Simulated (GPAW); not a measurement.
# Al₂O₃ (corundum): rise of the in-plane dielectric function over the RPA from a bootstrap long-range kernel

## What is wanted

Corundum, or sapphire, is used for ultraviolet windows and optical substrates. Its refractive index below the absorption edge follows from the electronic dielectric function. The random-phase approximation (RPA) gives that function without the attraction between an excited electron and its hole. A cheap repair adds an exchange-correlation kernel $-\alpha/q^2$, with $\alpha$ fixed by the bootstrap condition. This memo asks how far the repair raises the dielectric function for a field in the $xy$ plane, and whether the raised value is fit for design.

"Static" means the electronic response with the ions held still. The constant measured at radio frequencies also contains the lattice vibrations and is much larger.

## From the Dyson equation to a closed form

In Hartree atomic units the Coulomb interaction is $v_0=4\pi/q^2$, and $\alpha$ is a pure number. Let $\bar v$ be the Coulomb interaction without its long-range term $v_0$. The response matrix in reciprocal-lattice vectors obeys

$$\bar\chi=\chi_0+\chi_0(\bar v+f_{xc})\bar\chi,\qquad \varepsilon=1-v_0\bar\chi_{00}.$$

Multiplying by $\chi_0^{-1}$ from the left and $\bar\chi^{-1}$ from the right gives

$$\bar\chi^{-1}=\chi_0^{-1}-\bar v-f_{xc}=\bar\chi_{RPA}^{-1}-f_{xc},$$

or $\bar\chi=\bar\chi_{RPA}+\bar\chi_{RPA}f_{xc}\bar\chi$.

The first approximation enters here: the kernel acts only on the head, the element with both reciprocal-lattice vectors zero. The double sum in the matrix product then has one term:

$$\bar\chi_{00}=\bar\chi_{RPA,00}-\bar\chi_{RPA,00}\frac{\alpha}{q^2}\bar\chi_{00}.$$

With $\bar\chi_{RPA,00}=-(\varepsilon_{RPA}-1)q^2/4\pi$, the powers of $q$ cancel:

$$\varepsilon-1=\frac{\varepsilon_{RPA}-1}{1-\dfrac{\alpha}{4\pi}(\varepsilon_{RPA}-1)}.$$

The bootstrap condition sets $f_{xc}=\varepsilon^{-1}(0)/\chi_0(0)$. The independent-particle head is $\chi_0(0)=-(\varepsilon_{IP}(0)-1)q^2/4\pi$. Writing $x=\varepsilon_{RPA}(0)-1$ and $x_0=\varepsilon_{IP}(0)-1$,

$$\frac{\alpha}{4\pi}=\frac{1}{\varepsilon(0)\,x_0}.$$

Inserting this in the static formula and clearing the denominators gives

$$x_0\varepsilon^2-(x+x_0+xx_0)\varepsilon+x=0.$$

At $\varepsilon=1$ the left side equals $-xx_0$, which is negative. One root therefore lies below one and the other above it; a static insulator needs the larger.

Dividing the quadratic by $x_0\varepsilon$ isolates the rise:

$$\varepsilon-\varepsilon_{RPA}=\frac{x}{x_0}\left(1-\frac1\varepsilon\right).$$

For large $\varepsilon$ the rise tends to $x/x_0$, which is one unit only if local fields are negligible. A further approximation, $x_0\approx x$, reduces the quadratic to $(\varepsilon-1)^2=x\varepsilon$.

At finite photon energy, $\alpha$ keeps its static value.

## Working

| quantity | symbol | value | unit | origin |
| --- | --- | --- | --- | --- |
| origin of the cell | $\text{cell}$ | measured (diffraction) | – | structure |
| k-point mesh of the calculation | $\mathbf{k}$ | 6×6×6 | – | setting of the run |
| cutoff for local fields | $E_{LF}$ | 60 | eV | setting of the run |
| Lorentzian broadening of the spectrum | $\eta$ | 0.1 | eV | setting of the run |
| least direct gap on the mesh, scissors shift included | $E_g^{dir}$ | 7.106 | eV | computed [1] |
| scissors shift in both calculations | $\Delta$ | 1 | eV | chosen condition |
| static RPA dielectric constant with local fields | $\varepsilon_{RPA}(0)$ | 2.990 | – | computed [2] |
| photon energy below the edge | $E_b$ | 4.981 | eV | chosen condition |
| RPA ε₁ there | $\varepsilon_{RPA}(E_b)$ | 3.347 | – | computed [2] |
| static constant without local fields (independent particles) | $\varepsilon_{IP}(0)$ | 3.083 | – | computed [2] |

[1] Computed: GPAW 26.7.0, DFT, LDA, plane-wave PAW (GPAW data sets), scalar-relativistic, ground state.

[2] Computed: GPAW 26.7.0, DFT, LDA, plane-wave PAW (GPAW data sets), scalar-relativistic, linear-response TDDFT, optical limit.

The two static susceptibilities are

$$x=2.990-1=1.990,\qquad x_0=3.083-1=2.083.$$

The shorter closure, with $x_0\approx x$, gives

$$\varepsilon^{(1)}(0)=1+\frac{x}{2}+\sqrt{\frac{x^2}{4}+x}=1+\frac{1.990}{2}+\sqrt{2.980}=3.721.$$

Keeping $x_0$, the linear coefficient is

$$b=x+x_0+xx_0=1.990+2.083+1.990\times2.083=8.218,$$

and the larger root is

$$\varepsilon(0)=\frac{b+\sqrt{b^2-4xx_0}}{2x_0}=\frac{8.218+\sqrt{50.95}}{2\times2.083}=3.686.$$

The strength of the kernel and the static rise follow:

$$\alpha=\frac{4\pi}{\varepsilon(0)x_0}=\frac{4\pi}{3.686\times2.083}=1.64,$$

$$\delta\varepsilon=3.686-2.990=0.696.$$

At $E_b=4.981$ eV, which is 2.125 eV below the least direct gap on the mesh,

$$\varepsilon(E_b)=1+\frac{3.347-1}{1-1.64\times(3.347-1)/4\pi}=1+\frac{2.347}{0.6937}=4.383.$$

The rise there is $4.383-3.347=1.036$. It exceeds the static rise because the same kernel acts on a larger RPA susceptibility. With absorption neglected, the refractive index is

$$n(E_b)=\sqrt{4.383}=2.094.$$

A bound exciton would appear as a zero of the denominator below the edge. That requires

$$\varepsilon_c=1+\frac{4\pi}{\alpha}=1+\frac{4\pi}{1.64}=8.66,$$

more than twice the RPA value at $E_b$. The rise found there is thus a shift of strength towards lower energy, away from any pole.

| step | symbol | value | unit |
| --- | --- | --- | --- |
| static RPA susceptibility | $x$ | 1.990 | – |
| independent-particle susceptibility | $x_0$ | 2.083 | – |
| static constant, bootstrap with ε₀ ≈ ε_RPA | $\varepsilon^{(1)}(0)$ | 3.721 | – |
| linear coefficient of the quadratic | $b$ | 8.218 | – |
| static constant, bootstrap with ε₀ kept | $\varepsilon(0)$ | 3.686 | – |
| strength of the kernel | $\alpha$ | 1.64 | – |
| rise over the RPA | $\delta\varepsilon$ | 0.696 | – |
| ε₁ at the chosen energy with the kernel | $\varepsilon(E_b)$ | 4.383 | – |
| refractive index there | $n(E_b)$ | 2.094 | – |
| RPA ε₁ needed for a bound exciton | $\varepsilon_c$ | 8.66 | – |

## How good the closed form is

The reference is a full matrix solution in linear-response time-dependent density-functional theory, with the kernel on all reciprocal-lattice vectors.

| quantity | this estimate | held against | unit | estimate less reference |
| --- | --- | --- | --- | --- |
| static constant, against the full matrix solution with the kernel on all reciprocal-lattice vectors | 3.686 | 3.700 (a) | – | −0.014 (−0.4 %) |
| static constant with ε₀ ≈ ε_RPA, same reference | 3.721 | 3.700 (a) | – | +0.021 (+0.6 %) |
| rise over the RPA | 0.696 | 0.710 (a) | – | −0.014 (−2.0 %) |
| ε₁ below the edge | 4.383 | 4.399 (a) | – | −0.016 (−0.4 %) |

(a) Full calculation, as in [2].

The small percentage on the total constant flatters the formula, because the RPA input already holds most of the answer. The fairer test is the rise, which comes out 2.0 % low.

The sign of the miss can be argued. In the full solution the kernel also acts at finite reciprocal-lattice vectors, where it weakens the local fields. Local fields lower the static constant from 3.083 to 2.990, so weakening them raises the result, and the head-only formula should fall short. Differentiating the expression for the rise at fixed $x_0$ gives

$$\frac{d\varepsilon}{dx}=\frac{1+(1-1/\varepsilon)/x_0}{1-x/(x_0\varepsilon^2)},$$

roughly 1.5 here. Weakening the local-field reduction by about a tenth would therefore account for the static miss.

The shorter closure owes part of its accuracy to cancellation. Replacing $x_0$ by $x$ strengthens the kernel and adds 0.035, while the head-only treatment takes away 0.014. The remainder is the $+0.021$ in the table.

## Answer for the group

Within this model the bootstrap kernel raises the in-plane constant by 0.696 at zero frequency, about 23 %, and by 1.036 at 4.981 eV, about 31 %. The doubt from the closed form is about two per cent of the rise.

The physical doubt is much larger. The measured electronic constant of sapphire lies far nearer the RPA value than the bootstrap one, so 3.686 and the index 2.094 should not be used for design. The agreement of the RPA with experiment is itself partly a cancellation: the gap used here is well below the measured one, which raises the response, while the missing electron-hole attraction lowers it. A wider gap would lower the RPA and bootstrap constants by nearly equal amounts, since the rise depends on the total only through $1/\varepsilon$ and the ratio $x/x_0$.

For design, the ordinary-ray index should be measured by ellipsometry or prism refraction. For a better calculation, quasiparticle energies should replace the chosen 1 eV shift, and the Bethe–Salpeter equation should replace the one-number kernel.

## Where the formula holds

- **Photon energy and coupling:** The real formula applies below the edge and while $\varepsilon_{RPA}(E)-1$ stays well under $4\pi/\alpha$. Nearer the edge, absorption and excitons take over. RPA $\varepsilon_1$ stays finite at a three-dimensional band edge, so a weak kernel binds nothing, and one static $\alpha$ cannot give a series of bound states.
- **Temperature:** The ions are fixed in the measured cell. Warming moves the edge through expansion and electron-phonon coupling; near the lattice-vibration frequencies, in the infrared, the moving ions dominate the response.
- **Doping:** The crystal must be insulating. Free carriers add a metallic response that diverges at low frequency.
- **Size:** The crystal must be thick enough to have a bulk dielectric function. In films a few atomic layers thick, the Coulomb interaction no longer has the form $4\pi/q^2$, and confinement changes the bands.

Measured cost of this study's runs, whether or not they are used above (GPAW, LDA, Al2O3, 10 atoms, k-mesh 6×6×6, cutoff 450 eV), all on 1 thread of Arm Neoverse V1, shared host:

| run | local-field cutoff | runs | wall time |
| --- | --- | --- | --- |
| SCF | – | 1 | 66 s |
| states at fixed density | – | 1 | 2.4 min |
| dielectric function | 60 eV | 2 | 33 to 34 s each |

Each time is that of one step. Some steps read the files of earlier runs, which need not all be listed here.

[Starting structures of one or more of these runs were taken from the Crystallography Open Database.]
